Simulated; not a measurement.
# AlN (F-43m): energy less the reference against strain, fitted and tested on a withheld row

System: AlN (F-43m), 1 N and 1 Al in the cell. From the study “AlN (F-43m) under biaxial strain in the (111) plane”.

Method: DFT PBE, scalar-relativistic, plane waves, PAW; PAW set soft_1. Settings shared by all rows: cutoff 420 eV. Only the zone centre was solved, so an instability at another wavevector cannot show here.

Stress is positive in compression; energies are extrapolated to zero smearing, and E0 is that at rest; the axis is the normal of the plane; the edges not held and the atoms are relaxed in each cell.

The table, with one value held back:

```
strain (%)  energy less the reference (meV/atom)
        -4                                 55.47
        -3                                     ?
        -2                                 13.30
        -1                                  3.25
         0                                  0.00
         1                                  3.11
         2                                 12.20
         3                                 26.87
         4                                 46.72
```

**Question.** Choose a law, fit it, and give the withheld energy less the reference (strain = -3 %).

**Law.** Counted from rest, the energy starts with the square of the strain, and a cubic term holds the first anharmonic part. In symbols, E = c2 x² + c3 x³, x in %, with energy less the reference in meV/atom.

**Fit.** Least squares on 7 rows gives c2 = 3.1928 and c3 = -0.068422.

```
strain (%)  computed     fit  computed − fit
        -4     55.47  55.464           0.006
        -2     13.30  13.319          -0.019
        -1      3.25   3.261          -0.011
         1      3.11   3.124          -0.014
         2     12.20  12.224          -0.024
         3     26.87  26.888          -0.018
         4     46.72  46.706           0.014
```

The cubic term is negative, so stretching costs less than compression of the same size.

**Prediction.** At strain = -3 % the law predicts 30.583 meV/atom. The computed value is 30.57 meV/atom, 0.013 below the prediction. The row lies between fitted rows, so this is an interpolation. The miss is smaller than the rms residual of the fit, 0.016.

Measured cost of this study's runs, whether or not they are used above (PBE, AlN, 2 atoms, cutoff 420 eV), all on 4 threads of Arm Neoverse V2, shared host:

| run | k-mesh | runs | wall time |
| --- | --- | --- | --- |
| cell relaxation | 10×10×10 | 1 | 2.1 s |
| cell relaxation | 12×12×12 | 9 | 0.93 to 6.3 s each |
| DFPT phonons | 12×12×12 | 9 | 4.6 to 12 s each |

[Logs are printed without paths, hosts, clocks, repeated set-up lines and the standing remarks that a program may print on its own settings, such as how far it seeks lower states.]

[Hosts, paths, dates, database ids (printed as entryN), source tags and the programs' standing remarks are cut or masked in the printed files.]
